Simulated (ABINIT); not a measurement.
# Excitons of BaTe (Fm-3m): kernels and approximations, part 2 of 2

Aim: the absorption spectrum of BaTe (Fm-3m) with electron-hole interaction, and what each part of the kernel does.

ABINIT 10.8.3.22 (patched build); PBE and many-body steps on it, plane waves. Known limits of the many-body steps: not at the basis limit; exchange with frozen shells missing; no spin-orbit coupling; coarse k mesh; bindings not settled in the k mesh.

So far. Step 12 (Empty states on the mesh, 4×4×4 mesh, 27 bands): On this mesh the gap is 1.631 eV.

The database entry behind the starting cell differs from later determinations by our own check (about 0.2 % short), so it need not match the best structure at ambient conditions.

## Step 13: Denser, shifted k mesh (4×4×4) (continued)

Mean over the three Cartesian directions of q; broadening 0.15 eV; transition window only. Limits: finite bands, cutoff and mesh; exchange with frozen shells missing; no spin-orbit coupling; exciton not shown settled in the k mesh. Table of ε₂ by photon energy; read off at these points:

| photon energy (eV) | BSE | no electron-hole interaction | Kohn-Sham, no shift |
| --- | --- | --- | --- |
| 0.00 | 0 | 0 | 0 |
| 0.20 | 0.0114 | 0.00997 | 0.0243 |
| 0.40 | 0.0231 | 0.0201 | 0.0501 |
| 0.60 | 0.0355 | 0.0309 | 0.0794 |
| 0.80 | 0.0492 | 0.0425 | 0.115 |
| 1.00 | 0.0645 | 0.0555 | 0.161 |
| 1.20 | 0.0825 | 0.0703 | 0.227 |
| 1.40 | 0.104 | 0.0879 | 0.334 |
| 1.60 | 0.132 | 0.109 | 0.546 |
| 1.80 | 0.168 | 0.137 | 1.14 |
| 2.00 | 0.221 | 0.173 | 2.84 |
| 2.20 | 0.302 | 0.225 | 3.36 |
| 2.40 | 0.451 | 0.308 | 3.04 |
| 2.60 | 0.801 | 0.459 | 4.23 |
| 2.80 | 1.98 | 0.820 | 3.64 |
| 3.00 | 3.51 | 2.04 | 4.56 |
| 3.20 | 3.16 | 3.43 | 5.68 |
| 3.40 | 3.59 | 3.12 | 5.42 |
| 3.60 | 4.01 | 3.72 | 5.63 |
| 3.80 | 3.86 | 3.88 | 6.84 |
| 4.00 | 5.81 | 3.92 | 7.74 |
| 4.05 | 6.01 | 4.25 | 7.94 |
| 4.20 | 5.49 | 5.60 | 7.68 |
| 4.40 | 5.14 | 5.41 | 8.23 |
| 4.60 | 6.49 | 5.26 | 7.92 |
| 4.80 | 7.23 | 6.42 | 7.05 |
| 5.00 | 7.80 | 7.31 | 7.66 |
| 5.20 | 7.78 | 7.92 | 7.12 |
| 5.40 | 8.01 | 7.98 | 7.54 |
| 5.60 | 6.89 | 8.36 | 8.63 |
| 5.65 | 6.79 | 8.19 | 8.77 |
| 5.80 | 7.27 | 7.11 | 8.18 |
| 5.95 | 7.84 | 7.17 | 7.73 |
| 6.00 | 7.68 | 7.34 | 7.60 |
| 6.20 | 7.11 | 7.53 | 6.94 |
| 6.40 | 7.48 | 7.21 | 5.32 |
| 6.50 | 8.03 | 7.59 | 5.17 |
| 6.60 | 7.82 | 7.99 | 5.44 |
| 6.75 | 7.37 | 8.76 | 4.78 |
| 6.80 | 7.44 | 8.60 | 4.43 |
| 7.00 | 6.94 | 7.82 | 3.44 |
| 7.20 | 5.53 | 7.27 | 2.55 |
| 7.40 | 4.56 | 6.05 | 2.24 |
| 7.60 | 4.78 | 5.21 | 1.95 |
| 7.80 | 3.78 | 5.03 | 1.69 |
| 8.00 | 2.93 | 3.81 | 1.25 |
| 8.20 | 2.43 | 2.86 | 1.17 |
| 8.40 | 2.49 | 2.25 | 0.841 |
| 8.60 | 2.24 | 2.12 | 0.600 |
| 8.80 | 2.04 | 1.83 | 0.455 |
| 9.00 | 1.72 | 1.43 | 0.395 |

## Step 14: Negative scissors

Input file run.abi:

```
acell 3*1.0 Angstrom
rprim 
  -0.000000000000 3.493000000000 3.493000000000
  3.493000000000 -0.000000000000 3.493000000000
  3.493000000000 3.493000000000 -0.000000000000
ntypat 2
znucl 56 52
natom 2
typat 1 2
xred 
  0.000000000000 0.000000000000 0.000000000000
  0.500000000000 0.500000000000 0.500000000000
pp_dirpath "pseudos"
pseudos "Ba.upf, Te.upf"
ecut 34
ngkpt 2 2 2
nshiftk 1
shiftk 0 0 0
kptopt 1
chksymbreak 0
istwfk *1
occopt 1
irdwfk 1
optdriver 99
bs_calctype 1
mbpt_sciss -3.0 eV
bs_loband 11
nband 17
bs_exchange_term 1
bs_coulomb_term 11
bs_coupling 0
bs_algorithm 1
bs_freq_mesh 0 2 0.05 eV
zcut 0.15 eV
ecuteps 3.6
ecutwfn 17
inclvkb 2
irdscr 1
indata_prefix "in"
outdata_prefix "out"
tmpdata_prefix "tmp"
```

Run with:

```bash
$ abinit run.abi > log
```

The run stopped with an error.

The program's words: The integral of the imaginary of dielectric function is negative !!!

The fault put into this input: negative scissors.

## Step 15: The runs together

```
                                   run   mesh  transitions  broadening (eV)  direct gap (eV)  lowest state (eV)  binding (eV)  mesh cell's term (eV)  tallest peak (eV)  height
                              excitons  2×2×2          144             0.15            2.999              2.678         0.321                  0.406               2.75    33.6
            triplet (no exchange term)  2×2×2          144             0.15            2.999              2.557         0.442                  0.406                  -       -
                   beyond Tamm-Dancoff  2×2×2          144             0.15            2.999              2.680         0.319                  0.406               2.75    30.9
RPA with local fields (no direct term)  2×2×2          144             0.15            2.999                  -             -                      -               4.10    26.9
                       model screening  2×2×2          144             0.15            2.999                  -             -                  0.406               2.75    29.3
        denser, shifted k mesh (4×4×4)  4×4×4         1152             0.15            3.071                  -             -                  0.203               6.50    8.03
        denser, shifted k mesh (4×4×4)  4×4×4         1152             0.15            3.071                  -             -                  0.203               6.50    8.03
```

## Step 16: Results

```
excitons                               : lowest state 2.678 eV (not settled in the k mesh)
triplet (no exchange term)             : lowest state 2.557 eV (not settled in the k mesh)
beyond Tamm-Dancoff                    : lowest state 2.680 eV (not settled in the k mesh)
RPA with local fields (no direct term) : tallest peak 4.1 eV
model screening                        : tallest peak 2.8 eV
denser, shifted k mesh (4×4×4)         : tallest peak 6.5 eV
denser, shifted k mesh (4×4×4)         : tallest peak 6.5 eV
```

In words: On the 2×2×2 mesh the lowest exciton lies at 2.678 eV, 0.321 eV below the direct gap; one cell of the mesh carries a screened Coulomb term of 0.41 eV, so this binding is not shown settled. Triplet (no exchange term), against «excitons (2×2×2)»: the lowest state moves by −0.121 eV (keys changed: bs_exchange_term and bs_freq_mesh). Triplets are dark. Beyond Tamm-Dancoff, against «excitons (2×2×2)»: the lowest state stays within 0.01 eV (keys changed: bs_coupling and bs_freq_mesh). RPA with local fields (no direct term), against «excitons (2×2×2)»: the tallest peak goes from 2.75 eV to 4.10 eV (keys changed: bs_coulomb_term, bs_algorithm, bs_haydock_niter and bs_haydock_tol). Model screening, against «excitons (2×2×2)»: the tallest peak stays (keys changed: bs_coulomb_term, bs_algorithm, irdscr, mdf_epsinf, irdden, bs_haydock_niter and bs_haydock_tol). Denser, shifted k mesh (4×4×4), against «model screening (2×2×2)»: the tallest peak goes from 2.75 eV to 6.50 eV (keys changed: ngkpt, shiftk, kptopt and ecuteps). Denser, shifted k mesh (4×4×4), against «denser, shifted k mesh (4×4×4)»: the tallest peak stays. For «beyond Tamm-Dancoff» the program prints the energy to 0.01 eV alone, so further digits and smaller shifts mean nothing. A rigid shift treats all transitions alike. In the G0W0 table the openings from the upper filled bands to the empty bands at the same k run from +1.04 to +1.78 eV (median +1.33), where the shift is +1.08 eV, so peaks stand off by such differences. Lines within a few meV of each other can be one level split by numerical noise, or distinct levels. Screening is static and electronic alone, and only transitions inside the band window count. The 2×2×2 mesh is coarse for this cell, which bears on the long-range parts of exchange and screening. The norm-conserving file of at least one element keeps a d shell over frozen s and p shells of the same row. Exchange with those shells is missing from the self-energy, an error of 0.3 to 0.9 eV in cases checked, whose sign depends on which edge lies on those atoms. The many-body steps are scalar-relativistic: spin-orbit coupling is not in them.

[Paths, hosts, dates, memory and timing lines, banners, echoed tables and standing remarks are left out of the program output.]

[Logs are printed without paths, hosts, clocks, repeated set-up lines and the standing remarks that a program may print on its own settings, such as how far it seeks lower states.]

[Runs of the session that timed out or met a known fault of the program may be left out.]

[Hosts, paths, dates, database ids (printed as entryN), source tags and the programs' standing remarks are cut or masked in the printed files.]

[G0W0 gaps are taken among the corrected bands and points alone; a level outside them can change the order at an edge.]

[Where the unnamed code stands beside ABINIT at settings called matched, ABINIT's density can come from a denser mesh and the files from another edition; pairs whose starting gaps differed by over 0.03 eV were left out, so agreement reads better than it is.]
